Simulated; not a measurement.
**Al2O3 (R-3c): V_Al-V_O, q = +1**

Wanted: the geometry of V_Al-V_O at charge +1 in Al2O3 (R-3c), and the states that it brings. We take a cell of 80 host atoms with 1 Al and 1 O taken out.

Calculated with an electronic-structure code; plane-wave PAW DFT, PBEsol; relaxation and single points of a defect supercell at fixed charge in a uniform background.

### 1. The starting structure

The cell holds 78 atoms: 31 Al and 47 O. Cell: a = 10.278 Å, b = 10.278 Å, c = 10.278 Å, α = 55.3°, β = 55.3°, γ = 55.3°. It derives from Al2O3 (space group R-3c). Nearest the centre at fractional (0.526, 0.352, 0.449): O17 at 2.13 Å, O46 at 2.19 Å, Al51 at 2.24 Å, O19 at 2.24 Å, O25 at 2.24 Å, Al40 at 2.47 Å, Al52 at 2.69 Å, O15 at 2.75 Å. The cell carries charge +1.

As a file:

```xyz
78
Lattice="4.7733 2.7559 8.6752 -4.7733 2.7559 8.6752 0.0000 -5.5117 8.6752" Properties=species:S:1:pos:R:3 pbc="T T T"
Al    0.0000    0.0000    8.4317
Al    0.0000    0.0000    1.9253
Al    0.0000    0.0000    4.5811
O     0.9268   -1.3779    5.4220
O     1.6567    0.1137    7.5908
O    -1.6567   -0.1137    5.4220
O     0.7299    1.4916    5.4220
O    -0.7299   -1.4916    7.5908
O    -0.9268    1.3779    7.5908
Al    0.0000   -2.7559   12.7694
Al    0.0000   -2.7559   15.4252
Al    0.0000   -2.7559    6.2629
Al    0.0000   -2.7559    8.9188
O     0.9268   -4.1338    9.7597
O     1.6567   -2.6422   11.9285
O    -1.6567   -2.8696    9.7597
O     0.7299   -1.2642    9.7597
O    -0.7299   -4.2475   11.9285
O    -0.9268   -1.3779   11.9285
Al   -2.3867    1.3779   12.7694
Al   -2.3867    1.3779   15.4252
Al   -2.3867    1.3779    6.2629
Al   -2.3867    1.3779    8.9188
O    -1.4598    0.0000    9.7597
O    -0.7299    1.4916   11.9285
O    -4.0434    1.2642    9.7597
O    -1.6567    2.8696    9.7597
O    -3.1166   -0.1137   11.9285
O    -3.3135    2.7559   11.9285
Al   -2.3867   -1.3779   17.1070
Al   -2.3867   -1.3779   19.7628
Al   -2.3867   -1.3779   10.6005
Al   -2.3867   -1.3779   13.2564
O    -1.4598   -2.7559   14.0973
O    -0.7299   -1.2642   16.2661
O    -4.0434   -1.4916   14.0973
O    -1.6567    0.1137   14.0973
O    -3.1166   -2.8696   16.2661
O    -3.3135    0.0000   16.2661
Al    2.3867    1.3779   12.7694
Al    2.3867    1.3779   15.4252
Al    2.3867    1.3779    6.2629
Al    2.3867    1.3779    8.9188
O     3.3135    0.0000    9.7597
O     4.0434    1.4916   11.9285
O     0.7299    1.2642    9.7597
O     3.1166    2.8696    9.7597
O     1.4598    2.7559   11.9285
Al    2.3867   -1.3779   17.1070
Al    2.3867   -1.3779   19.7628
Al    2.3867   -1.3779   10.6005
Al    2.3867   -1.3779   13.2564
O     3.3135   -2.7559   14.0973
O     4.0434   -1.2642   16.2661
O     0.7299   -1.4916   14.0973
O     3.1166    0.1137   14.0973
O     1.6567   -2.8696   16.2661
O     1.4598    0.0000   16.2661
Al    0.0000    2.7559   17.1070
Al    0.0000    2.7559   19.7628
Al    0.0000    2.7559   10.6005
Al    0.0000    2.7559   13.2564
O     0.9268    1.3779   14.0973
O     1.6567    2.8696   16.2661
O    -1.6567    2.6422   14.0973
O     0.7299    4.2475   14.0973
O    -0.7299    1.2642   16.2661
O    -0.9268    4.1338   16.2661
Al    0.0000    0.0000   21.4446
Al    0.0000    0.0000   24.1004
Al    0.0000    0.0000   14.9382
Al    0.0000    0.0000   17.5940
O     0.9268   -1.3779   18.4349
O     1.6567    0.1137   20.6037
O    -1.6567   -0.1137   18.4349
O     0.7299    1.4916   18.4349
O    -0.7299   -1.4916   20.6037
O    -0.9268    1.3779   20.6037
```

Screening for the image-charge correction: ε∞ = (3.29, 3.29, 3.26), ε0 = (9.66, 9.66, 11.75), from a response run on this crystal (DFPT, PBEsol) at that run's own cell.

The cell's shortest repeat is 9.5 Å.

The run is spin-polarised, with the moment locked to 2 μB.

### 2. Relaxing the atoms, PBEsol

Each atom starts 0.05 Å or so off its site in a random direction. Forces are taken at one point at (¼, ¼, ¼). The cell holds 1 electron fewer than the neutral one, with a uniform background that keeps it neutral on the whole. The moment is locked at 2 μB to get this spin state; other moments, where tried, are runs of their own.

The input, qp1_M2.relax/input.yaml:

```yaml
crystal:
  lattice:
    - [2.38665266, 1.37793456, 4.33762254]
    - [-2.38665266, 1.37793456, 4.33762254]
    - [0.0, -2.75586912, 4.33762254]
  atoms:
    - { symbol: Al, position: [0.6479532, 0.6479532, 0.6479532] }
    - { symbol: Al, position: [0.8520468, 0.8520468, 0.8520468] }
    - { symbol: Al, position: [0.1479532, 0.1479532, 0.1479532] }
    - { symbol: Al, position: [0.3520468, 0.3520468, 0.3520468] }
    - { symbol: O, position: [0.44416831, 0.05583169, 0.75] }
    - { symbol: O, position: [0.94416831, 0.25, 0.55583169] }
    - { symbol: O, position: [0.05583169, 0.75, 0.44416831] }
    - { symbol: O, position: [0.75, 0.44416831, 0.05583169] }
    - { symbol: O, position: [0.25, 0.55583169, 0.94416831] }
    - { symbol: O, position: [0.55583169, 0.94416831, 0.25] }
  supercell: [2, 2, 2]
  defects: [{ vacancy: 1 }, { vacancy: 48 }]
total_charge: 1
basis:
  ecutwfc: 420
  xc_grid: 2
hamiltonian:
  xc: pbesol
  pseudopotentials: { kind: paw, paw: { folder: soft_1 }, xc_functional: pbe }
kpoints:
  mp_grid: { grid: [1, 1, 1], shift: [0.25, 0.25, 0.25] }
magnetization:
  spin_polarized: true
  initial_magnetization: 2
  spin_locking: { lock_magnetization: hard }
scf:
  occupations: { method: fixed }
  max_iter: 80
output:
  forces: true
  charged_corrections:
    epsilon: [3.29, 3.29, 3.26]
    static_epsilon: [9.66, 9.66, 11.75]
    defect_position: [0.525512, 0.35197, 0.449054]
relax:
  f_tol: 0.02
  max_steps: 80
  random_displacement: { amplitude: 0.05, seed: 3605 }
checkpoint:
  write: "../qp1_M2.relax.run"
  compress: false
  write_wavefunctions: true
  write_every: 100000
```

Launch:

```bash
$ dft run input.yaml --threads 4 --pin off --max-ram 7536MiB --backend cpu --events-out ev --progress --plain --runs-dir out
```

Numbers of over 12 decimals in the logs are rounded to 6 here.

The log of the run:

```text
[... repeated set-up lines and file paths are left out, and long positions are rounded to six places ...]
Engine: dft, aarch64-unknown-linux-gnu
Pseudopotentials: kind: paw
Pseudopotential: Al, paw, valence charge 3, recommended cutoff 420 eV (normal), soft_1/Al.paw
Pseudopotential: O, paw, valence charge 6, recommended cutoff 420 eV (normal), soft_1/O.paw
Functional definition: PBEsol
  exchange = pbesol_x
  correlation = pbesol_c
Crystal: 78 atoms, lattice volume = 684.717 Å³
Basis set: ecut = 420 eV, 13355 PW (Γ), exchange–correlation on 144×144×144 points (8 copies of the dense FFT grid, shifted against one another)
Bands: 266, of which v1, the nominal top of the filled ones, is band 187 counted from 1 (186 counted from 0)
Symmetry: 1 space group operations
k-points: 1
Non-local potential: Al, projectors of the file, l = 0: 2, l = 1: 2, l = 2: 1
Non-local potential: O, projectors of the file, l = 0: 2, l = 1: 2, l = 2: 1
PAW form: soft (Blöchl's): semilocal exchange-correlation on the pseudo side does not see the compensation charge
PAW frozen core: Al, regenerated for the run's functional, and the local potential with it (the file was generated under x = pbe(κ = 0.804, μ = 0.219515), c = pbe(β = 0.066725))
PAW frozen core: O, regenerated for the run's functional, and the local potential with it (the file was generated under x = pbe(κ = 0.804, μ = 0.219515), c = pbe(β = 0.066725))
PAW one-centre angular grid: Al, 110 points (default); XC on 64 Gauss nodes
PAW one-centre angular grid: O, 110 points (default); XC on 64 Gauss nodes
Initial density: superposition of atomic densities (chi_scale 0.1, normalization cell, long waves kept (reshape's long-wave potential 0.19 eV rms))
Starting moments: Σ|m| = 2 μB on 78 of 78 sites
Initial wavefunctions: pseudopotential atomic-orbital guess
Functional: x = pbesol(κ = 0.804, μ = 0.123457), c = pbesol(β = 0.046)
SCF iter   1: F=—  HF=-42767.475801 eV  |F-HF|=—  |Δ(HF+E_count)|=         —  Δρ=6.41e-2 (↑6.17e-2 ↓6.41e-2)  dr2=1.02e2  dr2_m=1.21e0  M=2.000 μB ∫|m|=2.034 μB  β_m=0.30  ethr=3.10e-3  ⟨swp⟩=5.0  Hψ=1604  notcnv=0  defer=152
preconditioner: auto → Resta (q_TF=auto, 2.467 Å⁻¹)  ε∞=3.3  [insulator: Δε(μ)=0.106 eV  Ē_g=17.957 eV  n_scr=174 (ndim 8)  ℏωp=27.4 eV  f_vac=0.000  ε∞_Penn≈3.3]
spin=Collinear: Resta preconditioning applied to the charge; magnetization (m = ρ↑ − ρ↓) channel mixes plain (no charge-response kernel on spin).
SCF iter   2: F=—  HF=-42746.163370 eV  |F-HF|=—  |Δ(HF+E_count)|=    2.13e1  Δρ=4.01e-2 (↑3.02e-2 ↓4.01e-2)  dr2=3.40e1  dr2_m=1.22e0  M=2.000 μB ∫|m|=2.058 μB  β_m=0.41  ethr=3.10e-3  ⟨swp⟩=3.0  Hψ=910  notcnv=0  defer=154
SCF iter   3: F=—  HF=-42742.789206 eV  |F-HF|=—  |Δ(HF+E_count)|=    3.37e0  Δρ=3.95e-2 (↑1.87e-2 ↓3.95e-2)  dr2=1.97e1  dr2_m=1.29e0  M=2.000 μB ∫|m|=2.139 μB  β_m=0.36  ethr=3.10e-3  ⟨swp⟩=3.0  Hψ=1046  notcnv=0  defer=153
SCF iter   4: F=—  HF=-42739.898933 eV  |F-HF|=—  |Δ(HF+E_count)|=    2.89e0  Δρ=2.65e-2 (↑1.17e-2 ↓2.65e-2)  dr2=7.30e0  dr2_m=7.95e-1  M=2.000 μB ∫|m|=2.152 μB  β_m=0.57  ethr=3.10e-3  ⟨swp⟩=2.0  Hψ=569  notcnv=0  defer=153
SCF iter   5: F=—  HF=-42739.620074 eV  |F-HF|=—  |Δ(HF+E_count)|=   2.79e-1  Δρ=3.03e-2 (↑7.89e-3 ↓3.03e-2)  dr2=1.21e1  dr2_m=1.12e0  M=2.000 μB ∫|m|=2.204 μB  β_m=0.47  ethr=1.95e-3  ⟨swp⟩=2.5  Hψ=667  notcnv=0  defer=154
SCF iter   6: F=—  HF=-42739.388490 eV  |F-HF|=—  |Δ(HF+E_count)|=   2.32e-1  Δρ=2.54e-2 (↑5.20e-3 ↓2.54e-2)  dr2=8.05e0  dr2_m=7.35e-1  M=2.000 μB ∫|m|=2.196 μB  β_m=0.37  ethr=1.95e-3  ⟨swp⟩=2.0  Hψ=685  notcnv=0  defer=154
SCF iter   7: F=—  HF=-42738.823464 eV  |F-HF|=—  |Δ(HF+E_count)|=   5.65e-1  Δρ=1.83e-2 (↑2.77e-3 ↓1.83e-2)  dr2=3.52e0  dr2_m=4.25e-1  M=2.000 μB ∫|m|=2.147 μB  β_m=0.36  ethr=1.95e-3  ⟨swp⟩=1.5  Hψ=552  notcnv=0  defer=148
SCF iter   8: F=—  HF=-42738.727793 eV  |F-HF|=—  |Δ(HF+E_count)|=   9.57e-2  Δρ=9.69e-3 (↑9.39e-4 ↓9.69e-3)  dr2=7.87e-1  dr2_m=1.56e-1  M=2.000 μB ∫|m|=2.169 μB  β_m=0.47  ethr=9.42e-4  ⟨swp⟩=2.0  Hψ=393  notcnv=0  defer=151
SCF iter   9: F=—  HF=-42738.710923 eV  |F-HF|=—  |Δ(HF+E_count)|=   1.69e-2  Δρ=5.40e-3 (↑8.21e-4 ↓5.40e-3)  dr2=2.45e-1  dr2_m=4.26e-2  M=2.000 μB ∫|m|=2.166 μB  β_m=0.46  ethr=2.10e-4  ⟨swp⟩=2.0  Hψ=476  notcnv=0  defer=151
SCF iter  10: F=—  HF=-42738.701766 eV  |F-HF|=—  |Δ(HF+E_count)|=   9.16e-3  Δρ=4.25e-3 (↑6.66e-4 ↓4.25e-3)  dr2=1.64e-1  dr2_m=2.56e-2  M=2.000 μB ∫|m|=2.173 μB  β_m=0.41  ethr=6.55e-5  ⟨swp⟩=2.0  Hψ=672  notcnv=0  defer=154
SCF iter  11: F=—  HF=-42738.698977 eV  |F-HF|=—  |Δ(HF+E_count)|=   2.79e-3  Δρ=3.58e-3 (↑3.59e-4 ↓3.58e-3)  dr2=9.68e-2  dr2_m=2.00e-2  M=2.000 μB ∫|m|=2.177 μB  β_m=0.46  ethr=4.38e-5  ⟨swp⟩=2.0  Hψ=616  notcnv=0  defer=153
SCF iter  12: F=—  HF=-42738.697408 eV  |F-HF|=—  |Δ(HF+E_count)|=   1.57e-3  Δρ=1.35e-3 (↑2.58e-4 ↓1.35e-3)  dr2=1.60e-2  dr2_m=2.56e-3  M=2.000 μB ∫|m|=2.181 μB  β_m=0.43  ethr=2.59e-5  ⟨swp⟩=2.0  Hψ=387  notcnv=0  defer=149
SCF iter  13: F=—  HF=-42738.696827 eV  |F-HF|=—  |Δ(HF+E_count)|=   5.81e-4  Δρ=5.72e-4 (↑1.06e-4 ↓5.72e-4)  dr2=2.06e-3  dr2_m=4.64e-4  M=2.000 μB ∫|m|=2.182 μB  β_m=0.51  ethr=4.29e-6  ⟨swp⟩=2.0  Hψ=389  notcnv=0  defer=148
SCF iter  14: F=—  HF=-42738.697258 eV  |F-HF|=—  |Δ(HF+E_count)|=   4.31e-4  Δρ=2.44e-4 (↑7.29e-5 ↓2.44e-4)  dr2=4.55e-4  dr2_m=8.23e-5  M=2.000 μB ∫|m|=2.182 μB  β_m=0.62  ethr=5.51e-7  ⟨swp⟩=1.5  Hψ=459  notcnv=0  defer=148
SCF iter  15: F=—  HF=-42738.697317 eV  |F-HF|=—  |Δ(HF+E_count)|=   5.90e-5  Δρ=3.68e-4 (↑4.94e-5 ↓3.68e-4)  dr2=1.28e-3  dr2_m=1.92e-4  M=2.000 μB ∫|m|=2.182 μB  β_m=0.43  ethr=1.22e-7  ⟨swp⟩=2.0  Hψ=676  notcnv=0  defer=148  recentre
SCF iter  16: F=—  HF=-42738.697264 eV  |F-HF|=—  |Δ(HF+E_count)|=   5.26e-5  Δρ=1.69e-4 (↑3.12e-5 ↓1.69e-4)  dr2=2.18e-4  dr2_m=4.09e-5  M=2.000 μB ∫|m|=2.182 μB  β_m=0.31  ethr=1.22e-7  ⟨swp⟩=2.0  Hψ=673  notcnv=0  defer=148
SCF iter  17: F=—  HF=-42738.697261 eV  |F-HF|=—  |Δ(HF+E_count)|=   2.75e-6  Δρ=4.31e-5 (↑1.26e-5 ↓4.31e-5)  dr2=1.58e-5  dr2_m=3.35e-6  M=2.000 μB ∫|m|=2.183 μB  β_m=0.38  ethr=5.84e-8  ⟨swp⟩=2.0  Hψ=532  notcnv=0  defer=148
SCF iter  18: F=—  HF=-42738.697262 eV  |F-HF|=—  |Δ(HF+E_count)|=   3.19e-7  Δρ=1.86e-5 (↑9.08e-6 ↓1.86e-5)  dr2=3.29e-6  dr2_m=7.59e-7  M=2.000 μB ∫|m|=2.183 μB  β_m=0.44  ethr=2.67e-9  ⟨swp⟩=3.0  Hψ=1215  notcnv=0
SCF iter  19: F=—  HF=-42738.697262 eV  |F-HF|=—  |Δ(HF+E_count)|=   5.44e-7  Δρ=2.45e-5 (↑5.69e-6 ↓2.45e-5)  dr2=5.48e-6  dr2_m=8.93e-7  M=2.000 μB ∫|m|=2.183 μB  β_m=0.36  ethr=8.80e-10  ⟨swp⟩=3.0  Hψ=1056  notcnv=0
[...]
SCF iter   2: F=—  HF=-42743.140369 eV  |F-HF|=—  |Δ(HF+E_count)|=   1.47e-3  Δρ=2.40e-3 (↑2.23e-4 ↓2.40e-3)  dr2=5.73e-2  dr2_m=8.00e-3  M=2.000 μB ∫|m|=2.155 μB  β_m=0.20  ethr=3.28e-6  ⟨swp⟩=2.0  Hψ=563  notcnv=0  defer=150  recentre
SCF iter   3: F=—  HF=-42743.138877 eV  |F-HF|=—  |Δ(HF+E_count)|=   1.49e-3  Δρ=2.04e-3 (↑8.38e-5 ↓2.04e-3)  dr2=3.80e-2  dr2_m=6.39e-3  M=2.000 μB ∫|m|=2.153 μB  β_m=0.12  ethr=3.28e-6  ⟨swp⟩=2.0  Hψ=530  notcnv=0  defer=150
SCF iter   4: F=—  HF=-42743.138437 eV  |F-HF|=—  |Δ(HF+E_count)|=   4.40e-4  Δρ=1.52e-4 (↑8.03e-5 ↓1.52e-4)  dr2=1.40e-4  dr2_m=5.26e-5  M=2.000 μB ∫|m|=2.152 μB  β_m=0.16  ethr=3.28e-6  ⟨swp⟩=1.0  Hψ=382  notcnv=0  defer=150
SCF iter   5: F=—  HF=-42743.138443 eV  |F-HF|=—  |Δ(HF+E_count)|=   6.05e-6  Δρ=1.36e-4 (↑6.09e-5 ↓1.36e-4)  dr2=1.20e-4  dr2_m=4.03e-5  M=2.000 μB ∫|m|=2.152 μB  β_m=0.18  ethr=3.74e-8  ⟨swp⟩=2.0  Hψ=489  notcnv=0  defer=150
SCF iter   6: F=—  HF=-42743.138440 eV  |F-HF|=—  |Δ(HF+E_count)|=   2.33e-6  Δρ=1.45e-4 (↑3.57e-5 ↓1.45e-4)  dr2=1.77e-4  dr2_m=3.59e-5  M=2.000 μB ∫|m|=2.152 μB  β_m=0.21  ethr=3.21e-8  ⟨swp⟩=1.5  Hψ=383  notcnv=0  defer=150
SCF iter   7: F=—  HF=-42743.138433 eV  |F-HF|=—  |Δ(HF+E_count)|=   7.23e-6  Δρ=1.75e-5 (↑1.20e-5 ↓1.75e-5)  dr2=3.44e-6  dr2_m=3.06e-7  M=2.000 μB ∫|m|=2.152 μB  β_m=0.41  ethr=3.21e-8  ⟨swp⟩=1.5  Hψ=387  notcnv=0  defer=150
SCF iter   8: F=—  HF=-42743.138896 eV  |F-HF|=—  |Δ(HF+E_count)|=   4.63e-4  Δρ=2.87e-5 (↑5.70e-6 ↓2.87e-5)  dr2=7.44e-6  dr2_m=1.33e-6  M=2.000 μB ∫|m|=2.152 μB  β_m=0.41  ethr=9.20e-10  ⟨swp⟩=2.0  Hψ=703  notcnv=0  defer=150
SCF iter   9: F=—  HF=-42743.138896 eV  |F-HF|=—  |Δ(HF+E_count)|=   8.35e-8  Δρ=6.46e-6 (↑2.68e-6 ↓6.46e-6)  dr2=3.77e-7  dr2_m=7.66e-8  M=2.000 μB ∫|m|=2.152 μB  β_m=0.46  ethr=9.20e-10  ⟨swp⟩=1.0  Hψ=382  notcnv=0  defer=150
SCF iter  10: F=—  HF=-42743.138896 eV  |F-HF|=—  |Δ(HF+E_count)|=   2.60e-8  Δρ=9.63e-6 (↑1.45e-6 ↓9.63e-6)  dr2=8.99e-7  dr2_m=1.38e-7  M=2.000 μB ∫|m|=2.152 μB  β_m=0.37  ethr=1.01e-10  ⟨swp⟩=2.0  Hψ=669  notcnv=0  defer=150  recentre
SCF iter  11: F=—  HF=-42743.138896 eV  |F-HF|=—  |Δ(HF+E_count)|=   2.66e-9  Δρ=8.42e-6 (↑6.75e-7 ↓8.42e-6)  dr2=6.11e-7  dr2_m=1.09e-7  M=2.000 μB ∫|m|=2.152 μB  β_m=0.25  ethr=1.01e-10  ⟨swp⟩=2.0  Hψ=390  notcnv=0  defer=150
SCF iter  12: F=-42743.138896 eV  HF=-42743.138896 eV  |F-HF|=2.94e-9  |Δ(HF+E_count)|=   1.92e-8  Δρ=9.92e-7 (↑6.22e-7 ↓9.92e-7)  dr2=9.75e-9  dr2_m=1.68e-9  M=2.000 μB ∫|m|=2.152 μB  ethr=2.67e-11  ⟨swp⟩=2.0  Hψ=1217  notcnv=0
SCF 7 converged in 12 iterations: F = -42743.138896 eV  dr2 = 9.75e-9
relax step   7: F+E_penalty+E_count = -42743.13889599 eV  Δ(F+E_penalty+E_count) = -2.413e-4 eV  max|allowed force component| = 1.664e-2 eV/Å  Δτ_max = 0.0020 Å  (12 SCF iters, accepted)
NSCF: frozen V_eff on 1 k-points
the band table was solved once a step of the walk had ended and its energy, with any forces and stress, was formed, with the checks that follow a solve (2826 applications of the Hamiltonian). They found nothing against the state; [...]
SCF converged after 12 iterations
Stability checked in part: among states of this total moment the steps that led to this state did not find it unstable. No probe was made; neither looks for a lower state of another moment (fixed_total_moment; see scf.lower_state_search)
Magnetization: 2.0000 μB (188.0000 up, 186.0000 down)
Absolute magnetization: 2.1536 μB (∫|ρ↑−ρ↓|, with the PAW one-centre terms)
Spin contamination: 0.0037 ħ² per cell (⟨S²⟩ above its minimum at these occupations)
Per-site moments (μB) at R_I (Å): [(-0.00149984, 0.770305), (-0.000121687, 0.761707), (-1.7283314009949577e-5, 0.758409), [... 75 left out ...]
Free energy (F): -42743.138896 eV
Harris-Foulkes:  -42743.138896 eV  (|F-HF|=2.94e-9)
Internal energy: -42743.138896 eV  (E = F + TS)
E sigma→0 (E₀):  -42743.138896 eV
Fermi energy:    7.420941 (↑ 7.197615, ↓ 7.420941) eV
--- Per-component energies (eV) ---
  E_band       = 291.275488
  E_kinetic    = 8865.501618
  E_local      = -16163.254983  (includes V_loc(G=0)·N_el)
  E_nonlocal   = 2765.556130
  E_hartree    = 6133.499276
  E_xc         = -4553.545881
  E_vxc        = -5269.873282  (∫ρ·V_xc dr)
  E_paw        = -21561.170947  (= ΣΔE_a)
  E_vpaw       = -2173.688946  (= ΣTr[D̂ρ^β])
  E_aug_tail   = 0.037090  (compensation charges beyond the density's cutoff)
  E_ewald      = -18232.013043
  E_core_change = 2.251843  (= ΣΔE_core)
  E_smearing   = -0.000000  (= −TS)
  E_closure    = -0.000000  (closes the sum)
  E_deformation_potential = 18.050597  (in the stress; not in F)
  Σ components = -42743.138896   (vs F -42743.138896, Δ=0.00e0)
--- Forces (eV/Å), atoms counted from 1 ---
  atom   1  Al     0.00079885    -0.00102483     0.00458717
  atom   2  Al     0.00350232    -0.00341705    -0.00105514
  [... 12 atoms left out ...]
  atom  15  O     -0.00418328     0.00120799     0.00133839
  [... 1 atom left out ...]
  atom  17  O     -0.00854098     0.00106760     0.00430769
  [... 1 atom left out ...]
  atom  19  O     -0.01218478    -0.00380584    -0.00323210
  [... 4 atoms left out ...]
  atom  24  O     -0.00563435    -0.00442732     0.00138210
  atom  25  O      0.00104614     0.00269112     0.00142984
  [... 14 atoms left out ...]
  atom  40  Al    -0.00010134     0.00124059     0.00650848
  [... 5 atoms left out ...]
  atom  46  O      0.00239065     0.00227406    -0.00118143
  [... 1 atom left out ...]
  atom  48  O     -0.00074289     0.00289213    -0.00205565
  [... 2 atoms left out ...]
  atom  51  Al     0.00392916    -0.00126322    -0.00003429
  atom  52  Al    -0.00248402     0.00170446    -0.00175638
  [... 26 atoms left out ...]
  max |Σ_I F_I| component: 3.18e-5 eV/Å
--- Charged-cell corrections in eV (Makov–Payne, q = +1.000 e, ε = [9.660, 9.660, 11.750]) ---
  F (periodic)     = -42743.138896  (uncorrected; the corrections below are reported, never added to it)
  E_corr1          = +0.228800  (monopole, q²α_M/2ε̄L, of the cell on which ε is isotropic)
  F Makov-Payne    = -42742.910096  (F + E_corr1; no measured alignment; for a localised charge, not one spread in a band: unchecked)
  no potential alignment in this run, which stands beside a crystal: run the host's input off dft write-host-input, and read the two finished runs by dft place-levels (neither reads a slab, a wire or a sheet, whose cell leaves a vacuum)
--- Band table (eV) ---
  k-point 0 ↑: bands = ["-11.9550", "-11.4420", "-11.1342", "-11.0084", [... 258 left out ...] "20.0786", "20.1188", "20.1564", "20.1896"]
  k-point 0 ↓: bands = ["-11.9241", "-11.4093", "-11.1196", "-10.9726", [... 258 left out ...] "20.0943", "20.1356", "20.1749", "20.2036"]
--- Relaxed structure (7 steps of the walk, 7 accepted, 0 SCFs on fresh bases) ---
  F+E_penalty+E_count = -42743.13889599 eV   max|allowed force component| = 1.664e-2 eV/Å
  atoms:
    - { symbol: Al, position: [0.331899, 0.327335, 0.329280] }
    - { symbol: Al, position: [0.073601, 0.075372, 0.072319] }
    [... 12 atoms left out ...]
    - { symbol: O, position: [0.476666, 0.130197, 0.765084] }
    [... 1 atom left out ...]
    - { symbol: O, position: [0.374349, 0.206436, 0.532111] }
    [... 1 atom left out ...]
    - { symbol: O, position: [0.259890, 0.478697, 0.637736] }
    [... 4 atoms left out ...]
    - { symbol: O, position: [0.207231, 0.532008, 0.371853] }
    - { symbol: O, position: [0.473792, 0.643537, 0.259654] }
    [... 14 atoms left out ...]
    - { symbol: Al, position: [0.849948, 0.332908, 0.304107] }
    [... 5 atoms left out ...]
    - { symbol: O, position: [0.532091, 0.369830, 0.213583] }
    [... 1 atom left out ...]
    - { symbol: O, position: [0.778598, 0.469294, 0.126652] }
    [... 2 atoms left out ...]
    - { symbol: Al, position: [0.561331, 0.062217, 0.581496] }
    - { symbol: Al, position: [0.679721, 0.166813, 0.693336] }
    [... 26 atoms left out ...]
```

Elapsed: 5.1 min, on 4 threads of Arm Neoverse N1, shared host; peak memory 2.2 GiB.

Relaxation path:

| step | energy less that of the first step (eV) | largest force component (eV/Å) |
| --- | --- | --- |
| 1 | 0.0000 | 3.5192 |
| 2 | -2.8604 | 2.0616 |
| 3 | -4.2856 | 0.5585 |
| 4 | -4.3714 | 0.5963 |
| 5 | -4.4401 | 0.0440 |
| 6 | -4.4414 | 0.0296 |
| 7 | -4.4416 | 0.0166 |

The atoms that moved most (Å, from the sites as typed, ahead of the random displacement, the mean shift of all atoms taken out):

| atom | dx | dy | dz | length |
| --- | --- | --- | --- | --- |
| Al40 | 0.082 | 0.203 | 0.136 | 0.257 |
| Al51 | -0.004 | -0.112 | -0.141 | 0.180 |
| O25 | -0.080 | 0.154 | 0.022 | 0.175 |
| Al52 | 0.062 | -0.114 | 0.108 | 0.168 |
| O19 | -0.117 | -0.105 | 0.017 | 0.158 |
| Al1 | 0.022 | -0.001 | 0.149 | 0.151 |
| O24 | -0.090 | -0.015 | -0.115 | 0.147 |
| O17 | 0.072 | -0.071 | -0.100 | 0.142 |

The largest force component ends at 0.0166 eV/Å, within the tolerance of 0.02 eV/Å. The energy fell by 4.44 eV, counted from the randomly displaced start.

Neighbours of the ideal centre at the end:

| atom | distance (Å) |
| --- | --- |
| O17 | 2.250 |
| O46 | 2.284 |
| Al51 | 2.360 |
| O19 | 2.391 |
| O25 | 2.405 |
| O15 | 2.650 |
| Al40 | 2.705 |
| Al52 | 2.846 |
| O55 | 2.856 |
| O48 | 2.902 |

[end of part 1 of 2]

[Logs are printed without paths, hosts, clocks, repeated set-up lines and the standing remarks that a program may print on its own settings, such as how far it seeks lower states.]

[Hosts, paths, dates, database ids (printed as entryN), source tags and the programs' standing remarks are cut or masked in the printed files.]

[A defect's name tells the site on which it was built; relaxed atoms can leave that site.]

[For some hosts the program warned that the k-mesh of the response run may be too coarse for force constants and the static dielectric constant; such warnings are not shown here.]
